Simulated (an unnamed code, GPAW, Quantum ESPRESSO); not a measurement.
# Monolayer T-GeI2: surface electronic structure, part 4 of 6

Aim: the bands that angle-resolved photoemission would see on monolayer T-GeI2, and the vacuum level. Spin–orbit coupling is left out of the bands unless a step names it.

unnamed code, Quantum ESPRESSO 7.5 and GPAW 26.7.0; DFT, LDA, plane-wave PAW, default files, scalar-relativistic (the session's first sound run).

So far. Step 4 (Layer-resolved bands, DOS and potential): The largest force component on a free atom is 0.091 eV/Å. The relaxation held a dispersion term that this run leaves out, so the two needn't agree; the term doesn't enter the levels.

## 7. Projected DOS and spectra

Level of this step: DFT, LDA, plane waves, ultrasoft GBRV pseudopotentials, scalar-relativistic (Quantum ESPRESSO).

projwfc.x splits the states by atom and shell, which the spectra need, since each shell has its own cross section.

Input file projwfc.in:

```
&projwfc
  prefix = 'pes'
  outdir = './tmp'
  filpdos = 'pes'
  ngauss = 0
  degauss = 0.00882
  DeltaE = 0.05
  Emin = -30.65
  Emax = 11.35
/
```

Started as:

```bash
> OMP_NUM_THREADS=1 mpirun -n 8 projwfc.x -in projwfc.in > projwfc.out
```

What it wrote:

```text
[banner, memory and clock lines left out]
Program PROJWFC v.7.5 starts

          URL

     ./tmp/pes.save/

     IMPORTANT: XC functional enforced from input :
     Exchange-correlation= PZ
                           (   1   1   0   0   0   0   0)
     Any further DFT definition will be discarded
     Please, verify this is what you really want

     Check: negative core charge=   -0.000002

     negative rho (up, down):  6.698E-05 0.000E+00

     Gaussian broadening (read from input): ngauss,degauss=   0    0.008820

     Calling projwave ....
     one sub-group per band group will be used

     linear algebra parallelized on   4 procs

  Problem Sizes
  natomwfc =           17
  nx       =            9
  nbnd     =           22
  nkstot   =            7
  npwx     =          971
  nkb      =           54

     Atomic states used for projection
     (read from pseudopotential files):

     state #   1: atom   1 (I  ), wfc  1 (l=0 m= 1)
     state #   2: atom   1 (I  ), wfc  2 (l=1 m= 1)
     state #   3: atom   1 (I  ), wfc  2 (l=1 m= 2)
     state #   4: atom   1 (I  ), wfc  2 (l=1 m= 3)
     state #   5: atom   2 (Ge ), wfc  1 (l=2 m= 1)
     state #   6: atom   2 (Ge ), wfc  1 (l=2 m= 2)
     state #   7: atom   2 (Ge ), wfc  1 (l=2 m= 3)
     state #   8: atom   2 (Ge ), wfc  1 (l=2 m= 4)
     state #   9: atom   2 (Ge ), wfc  1 (l=2 m= 5)
     state #  10: atom   2 (Ge ), wfc  2 (l=0 m= 1)
     state #  11: atom   2 (Ge ), wfc  3 (l=1 m= 1)
     state #  12: atom   2 (Ge ), wfc  3 (l=1 m= 2)
     state #  13: atom   2 (Ge ), wfc  3 (l=1 m= 3)
     state #  14: atom   3 (I  ), wfc  1 (l=0 m= 1)
     state #  15: atom   3 (I  ), wfc  2 (l=1 m= 1)
     state #  16: atom   3 (I  ), wfc  2 (l=1 m= 2)
     state #  17: atom   3 (I  ), wfc  2 (l=1 m= 3)

 k =   0.0000000000  0.0000000000  0.0000000000
==== e(   1) =   -26.06684 eV ====
     psi = 0.286*[#   6]+0.286*[#   7]+0.213*[#   8]+0.213*[#   9]
    |psi|^2 = 1.000
==== e(   2) =   -26.06684 eV ====
     psi = 0.286*[#   6]+0.286*[#   7]+0.213*[#   8]+0.213*[#   9]
    |psi|^2 = 1.000
==== e(   3) =   -26.05875 eV ====
     psi = 1.000*[#   5]
    |psi|^2 = 1.000
==== e(   4) =   -26.05705 eV ====
     psi = 0.287*[#   8]+0.287*[#   9]+0.213*[#   6]+0.213*[#   7]
    |psi|^2 = 1.000
==== e(   5) =   -26.05705 eV ====
     psi = 0.287*[#   8]+0.287*[#   9]+0.213*[#   6]+0.213*[#   7]
    |psi|^2 = 1.000
==== e(   6) =   -15.16815 eV ====
     psi = 0.389*[#   1]+0.389*[#  14]+0.200*[#  10]+0.011*[#   2]+0.011*[#  15]

    |psi|^2 = 1.000
==== e(   7) =   -14.31844 eV ====
     psi = 0.416*[#   1]+0.416*[#  14]+0.167*[#  11]
    |psi|^2 = 1.000
==== e(   8) =    -8.78618 eV ====
     psi = 0.508*[#  10]+0.143*[#   2]+0.143*[#  15]+0.102*[#   1]+0.102*[#  14]

    |psi|^2 = 0.998
==== e(   9) =    -3.88651 eV ====
     psi = 0.452*[#   2]+0.452*[#  15]+0.079*[#  11]+0.006*[#   1]+0.006*[#  14]

    |psi|^2 = 0.994
==== e(  10) =    -2.97504 eV ====
     psi = 0.196*[#   3]+0.196*[#   4]+0.196*[#  16]+0.196*[#  17]+0.107*[#  12]
          +0.107*[#  13]
    |psi|^2 = 0.997
==== e(  11) =    -2.97504 eV ====
     psi = 0.196*[#   3]+0.196*[#   4]+0.196*[#  16]+0.196*[#  17]+0.107*[#  12]
          +0.107*[#  13]
    |psi|^2 = 0.997
==== e(  12) =    -2.70316 eV ====
     psi = 0.247*[#   3]+0.247*[#   4]+0.247*[#  16]+0.247*[#  17]
    |psi|^2 = 0.986
==== e(  13) =    -2.70316 eV ====
     psi = 0.247*[#   3]+0.247*[#   4]+0.247*[#  16]+0.247*[#  17]
    |psi|^2 = 0.986
==== e(  14) =    -2.33095 eV ====
     psi = 0.339*[#   2]+0.339*[#  15]+0.287*[#  10]+0.009*[#   1]+0.009*[#  14]

    |psi|^2 = 0.983
==== e(  15) =     0.32234 eV ====
     psi = 0.730*[#  11]+0.075*[#   1]+0.075*[#  14]+0.043*[#   2]+0.043*[#  15]

    |psi|^2 = 0.965
==== e(  16) =     0.91301 eV ====
     psi = 0.377*[#  12]+0.377*[#  13]+0.053*[#   3]+0.053*[#   4]+0.053*[#  16]
          +0.053*[#  17]
    |psi|^2 = 0.969
[...]
psi = 0.377*[#  12]+0.377*[#  13]+0.053*[#   3]+0.053*[#   4]+0.053*[#  16]
          +0.053*[#  17]
[...]
psi = 0.007*[#   2]+0.007*[#  15]+0.002*[#  10]
[...]
k =   0.0000000000  0.1924500897  0.0000000000
[...]
psi = 0.300*[#   6]+0.300*[#   7]+0.199*[#   8]+0.199*[#   9]+0.001*[#   5]

[...]
psi = 0.319*[#   6]+0.319*[#   7]+0.181*[#   8]+0.181*[#   9]
[...]
psi = 0.899*[#   5]+0.025*[#   8]+0.025*[#   9]+0.025*[#   6]+0.025*[#   7]

[...]
psi = 0.276*[#   8]+0.276*[#   9]+0.175*[#   6]+0.175*[#   7]+0.100*[#   5]

[...]
psi = 0.319*[#   8]+0.319*[#   9]+0.181*[#   6]+0.181*[#   7]
[...]
psi = 0.382*[#   1]+0.382*[#  14]+0.161*[#  10]+0.023*[#  12]+0.023*[#  13]
          +0.008*[#   2]+0.008*[#  15]+0.003*[#   3]+0.003*[#   4]+0.003*[#  16]
          +0.003*[#  17]
[...]
psi = 0.431*[#   1]+0.431*[#  14]+0.134*[#  11]
[...]
psi = 0.561*[#  10]+0.108*[#   2]+0.108*[#  15]+0.095*[#   1]+0.095*[#  14]
          +0.008*[#   3]+0.008*[#   4]+0.008*[#  16]+0.008*[#  17]
[...]
psi = 0.122*[#   3]+0.122*[#   4]+0.122*[#  16]+0.122*[#  17]+0.119*[#   2]
          +0.119*[#  15]+0.099*[#  12]+0.099*[#  13]+0.035*[#  10]+0.024*[#  11]
          +0.003*[#   1]+0.003*[#  14]
[...]
psi = 0.245*[#   2]+0.245*[#  15]+0.173*[#  11]+0.073*[#   3]+0.073*[#   4]
          +0.073*[#  16]+0.073*[#  17]+0.017*[#   1]+0.017*[#  14]+0.003*[#  10]

[...]
+0.107*[#  17]+0.011*[#  10]+0.004*[#  11]+0.003*[#   1]+0.003*[#  14]
          +0.001*[#  12]+0.001*[#  13]
[...]
+0.122*[#  13]
[...]
+0.003*[#  13]
[...]
+0.119*[#  16]+0.119*[#  17]+0.003*[#  12]+0.003*[#  13]
[...]
+0.034*[#   1]+0.034*[#  14]+0.008*[#   3]+0.008*[#   4]+0.008*[#  16]
          +0.008*[#  17]+0.002*[#  10]
[...]
+0.063*[#  17]
[...]
+0.055*[#  16]+0.055*[#  17]+0.031*[#   2]+0.031*[#  15]+0.030*[#   1]
          +0.030*[#  14]
[...]
psi = 0.002*[#  12]+0.002*[#  13]
[...]
psi = 0.002*[#   2]+0.002*[#  15]
[...]
psi = 0.002*[#  12]+0.002*[#  13]
[...]
psi = 0.002*[#   2]+0.002*[#  15]+0.001*[#  11]
[...]
k =   0.0000000000  0.3849001794  0.0000000000
[...]
psi = 0.374*[#   6]+0.374*[#   7]+0.125*[#   8]+0.125*[#   9]
[...]
+0.014*[#  14]+0.002*[#  10]
[...]
+0.103*[#  16]+0.103*[#  17]+0.029*[#  12]+0.029*[#  13]+0.011*[#   1]
          +0.011*[#  14]
[...]
+0.149*[#  13]
[...]
+0.023*[#  16]+0.023*[#  17]+0.002*[#   1]+0.002*[#  14]+0.001*[#  12]
          +0.001*[#  13]
[...]
psi = 0.248*[#   3]+0.248*[#   4]+0.248*[#  16]+0.248*[#  17]
[...]
+0.087*[#   2]+0.087*[#  15]+0.018*[#  12]+0.018*[#  13]+0.003*[#   1]
          +0.003*[#  14]+0.002*[#  11]
[...]
+0.037*[#   1]+0.037*[#  14]+0.008*[#   3]+0.008*[#   4]+0.008*[#  16]
          +0.008*[#  17]+0.004*[#  10]
[...]
+0.075*[#  17]
[...]
+0.060*[#  16]+0.060*[#  17]+0.041*[#   2]+0.041*[#  15]+0.009*[#   1]
          +0.009*[#  14]
[...]
+0.002*[#  10]+0.001*[#   3]+0.001*[#   4]+0.001*[#  16]+0.001*[#  17]

[...]
psi = 0.012*[#  11]
[...]
+0.002*[#   3]+0.002*[#   4]+0.002*[#  16]+0.002*[#  17]
[...]
+0.001*[#  13]+0.001*[#   1]+0.001*[#  14]+0.001*[#   3]+0.001*[#   4]
          +0.001*[#  16]+0.001*[#  17]
[...]
k =   0.0000000000 -0.5773502691  0.0000000000
[...]
psi = 0.396*[#   6]+0.396*[#   7]+0.104*[#   8]+0.104*[#   9]
[...]
psi = 0.396*[#   8]+0.396*[#   9]+0.104*[#   6]+0.104*[#   7]
[...]
psi = 0.476*[#   1]+0.476*[#  14]+0.040*[#  10]
[...]
+0.022*[#   1]+0.022*[#  14]+0.012*[#   2]+0.012*[#  15]
[...]
+0.088*[#  12]+0.088*[#  13]+0.051*[#   2]+0.051*[#  15]+0.009*[#   1]
[...]
+0.114*[#  17]+0.062*[#  10]
[...]
psi = 0.248*[#   3]+0.248*[#   4]+0.248*[#  16]+0.248*[#  17]
[...]
+0.075*[#  16]+0.075*[#  17]
[...]
psi = 0.004*[#   2]+0.004*[#  15]
[...]
psi = 0.004*[#  10]
[...]
psi = 0.006*[#  12]+0.006*[#  13]+0.004*[#   2]+0.004*[#  15]
[...]
k =   0.1666666667  0.2886751346  0.0000000000
[...]
psi = 0.323*[#   6]+0.323*[#   7]+0.177*[#   8]+0.177*[#   9]
[...]
psi = 0.323*[#   8]+0.323*[#   9]+0.177*[#   6]+0.177*[#   7]
[...]
+0.027*[#   3]+0.027*[#   4]+0.027*[#  16]+0.027*[#  17]
[...]
+0.120*[#  17]+0.015*[#  12]+0.015*[#  13]
[...]
+0.096*[#   2]+0.096*[#  15]+0.004*[#  12]+0.004*[#  13]
[...]
+0.003*[#  10]
[...]
+0.005*[#  13]
[...]
psi = 0.007*[#  11]+0.003*[#  12]+0.003*[#  13]
[...]
psi = 0.008*[#  12]+0.008*[#  13]+0.002*[#   2]+0.002*[#  15]
[...]
psi = 0.001*[#   2]+0.001*[#  15]
[...]
+0.003*[#  16]+0.003*[#  17]
[...]
psi = 0.003*[#  12]+0.003*[#  13]
[...]
k =   0.1666666667  0.4811252243  0.0000000000
[...]
psi = 0.384*[#   6]+0.384*[#   7]+0.116*[#   8]+0.116*[#   9]
[...]
+0.001*[#   2]+0.001*[#  15]
[...]
+0.006*[#  10]
[...]
+0.024*[#   1]+0.024*[#  14]+0.012*[#   2]+0.012*[#  15]
[...]
+0.009*[#  14]
[...]
+0.011*[#  14]+0.011*[#  10]
[...]
+0.011*[#  14]+0.003*[#  10]
[...]
+0.001*[#   1]+0.001*[#  14]
[...]
+0.105*[#  17]+0.003*[#  10]
[...]
+0.083*[#   2]+0.083*[#  15]+0.005*[#  12]+0.005*[#  13]
[...]
+0.006*[#  14]
[...]
+0.044*[#   3]+0.044*[#   4]+0.044*[#  16]+0.044*[#  17]+0.023*[#   1]
          +0.023*[#  14]
[...]
+0.055*[#   3]+0.055*[#   4]+0.055*[#  16]+0.055*[#  17]+0.011*[#   1]
          +0.011*[#  14]
[...]
+0.001*[#   4]+0.001*[#  16]+0.001*[#  17]+0.001*[#  11]
[...]
psi = 0.010*[#  11]+0.002*[#  12]+0.002*[#  13]
[...]
psi = 0.007*[#  12]+0.007*[#  13]+0.002*[#   2]+0.002*[#  15]
[...]
+0.002*[#  16]+0.002*[#  17]
[...]
psi = 0.003*[#  11]+0.002*[#  12]+0.002*[#  13]
[...]
k =   0.3333333333  0.5773502691  0.0000000000
[...]
psi = 0.369*[#   6]+0.369*[#   7]+0.131*[#   8]+0.131*[#   9]
[...]
psi = 0.369*[#   6]+0.369*[#   7]+0.131*[#   8]+0.131*[#   9]
[...]
psi = 1.000*[#   5]
[...]
psi = 0.369*[#   8]+0.369*[#   9]+0.131*[#   6]+0.131*[#   7]
[...]
psi = 0.369*[#   8]+0.369*[#   9]+0.131*[#   6]+0.131*[#   7]
[...]
psi = 0.463*[#   1]+0.463*[#  14]+0.036*[#  12]+0.036*[#  13]
[...]
psi = 0.463*[#   1]+0.463*[#  14]+0.036*[#  12]+0.036*[#  13]
[...]
+0.118*[#  17]+0.099*[#   2]+0.099*[#  15]+0.015*[#   1]+0.015*[#  14]

[...]
+0.118*[#  17]+0.099*[#   2]+0.099*[#  15]+0.015*[#   1]+0.015*[#  14]

[...]
+0.094*[#  17]+0.008*[#  12]+0.008*[#  13]+0.002*[#   1]+0.002*[#  14]

[...]
psi = 0.300*[#   2]+0.300*[#  15]+0.094*[#   3]+0.094*[#   4]+0.094*[#  16]
          +0.094*[#  17]+0.008*[#  12]+0.008*[#  13]+0.002*[#   1]+0.002*[#  14]

[...]
psi = 0.227*[#  10]+0.190*[#   3]+0.190*[#   4]+0.190*[#  16]+0.190*[#  17]

[...]
==== e(  15) =     1.64430 eV ====
     psi = 0.273*[#  12]+0.273*[#  13]+0.093*[#   2]+0.093*[#  15]+0.035*[#   3]
          +0.035*[#   4]+0.035*[#  16]+0.035*[#  17]+0.018*[#   1]+0.018*[#  14]

    |psi|^2 = 0.907
==== e(  16) =     1.64430 eV ====
     psi = 0.274*[#  12]+0.274*[#  13]+0.093*[#   2]+0.093*[#  15]+0.035*[#   3]
          +0.035*[#   4]+0.035*[#  16]+0.035*[#  17]+0.018*[#   1]+0.018*[#  14]

    |psi|^2 = 0.907
==== e(  17) =     2.29432 eV ====
     psi = 0.581*[#  11]+0.083*[#   3]+0.083*[#   4]+0.083*[#  16]+0.083*[#  17]

    |psi|^2 = 0.913
==== e(  18) =     5.29841 eV ====
     psi = 0.005*[#  10]+0.001*[#   3]+0.001*[#   4]+0.001*[#  16]+0.001*[#  17]

    |psi|^2 = 0.010
==== e(  19) =     5.83550 eV ====
     psi = 0.001*[#  12]+0.001*[#  13]
    |psi|^2 = 0.005
==== e(  20) =     5.83552 eV ====

    |psi|^2 = 0.004
==== e(  21) =     5.93413 eV ====
     psi = 0.049*[#  11]+0.004*[#   3]+0.004*[#   4]+0.004*[#  16]+0.004*[#  17]

    |psi|^2 = 0.063
==== e(  22) =     6.32167 eV ====
     psi = 0.020*[#  12]+0.020*[#  13]+0.004*[#   2]+0.004*[#  15]+0.002*[#   1]
          +0.002*[#  14]
    |psi|^2 = 0.054

Lowdin Charges:

     Atom #   1: total charge =   6.9631, s =  1.8965,
     Atom #   1: total charge =   6.9631, p =  5.0666, pz=  1.6938, px=  1.6864, py=  1.6864,
     Atom #   1: total charge =   6.9631, d =  0.0000, dz2=  0.0000, dxz=  0.0000, dyz=  0.0000, dx2-y2=  0.0000, dxy=  0.0000,
     Atom #   2: total charge =  13.9811, s =  1.9814,
     Atom #   2: total charge =  13.9811, p =  1.9998, pz=  0.6651, px=  0.6674, py=  0.6674,
     Atom #   2: total charge =  13.9811, d =  9.9999, dz2=  2.0000, dxz=  2.0000, dyz=  2.0000, dx2-y2=  2.0000, dxy=  2.0000,
     Atom #   3: total charge =   6.9631, s =  1.8965,
     Atom #   3: total charge =   6.9631, p =  5.0666, pz=  1.6938, px=  1.6864, py=  1.6864,
     Atom #   3: total charge =   6.9631, d =  0.0000, dz2=  0.0000, dxz=  0.0000, dyz=  0.0000, dx2-y2=  0.0000, dxy=  0.0000,
     Spilling Parameter:   0.0033
```

Numbers from this step:

```yaml
gap_from_the_dos_mesh: 2.082 eV
share_of_occupied_states_in_no_projected_shell: 0.0033 of the occupied states in the window
```

(Continued in part 5 of 6.)

[Logs are printed without paths, hosts, clocks, repeated set-up lines and the standing remarks that a program may print on its own settings, such as how far it seeks lower states.]

[Hosts, paths, dates, database ids (printed as entryN), source tags and the programs' standing remarks are cut or masked in the printed files.]

[Maps of the electrostatic potential energy from the unnamed code leave out the sawtooth potential of an applied field or a dipole correction, so their vacuum need not be flat; work functions include it.]
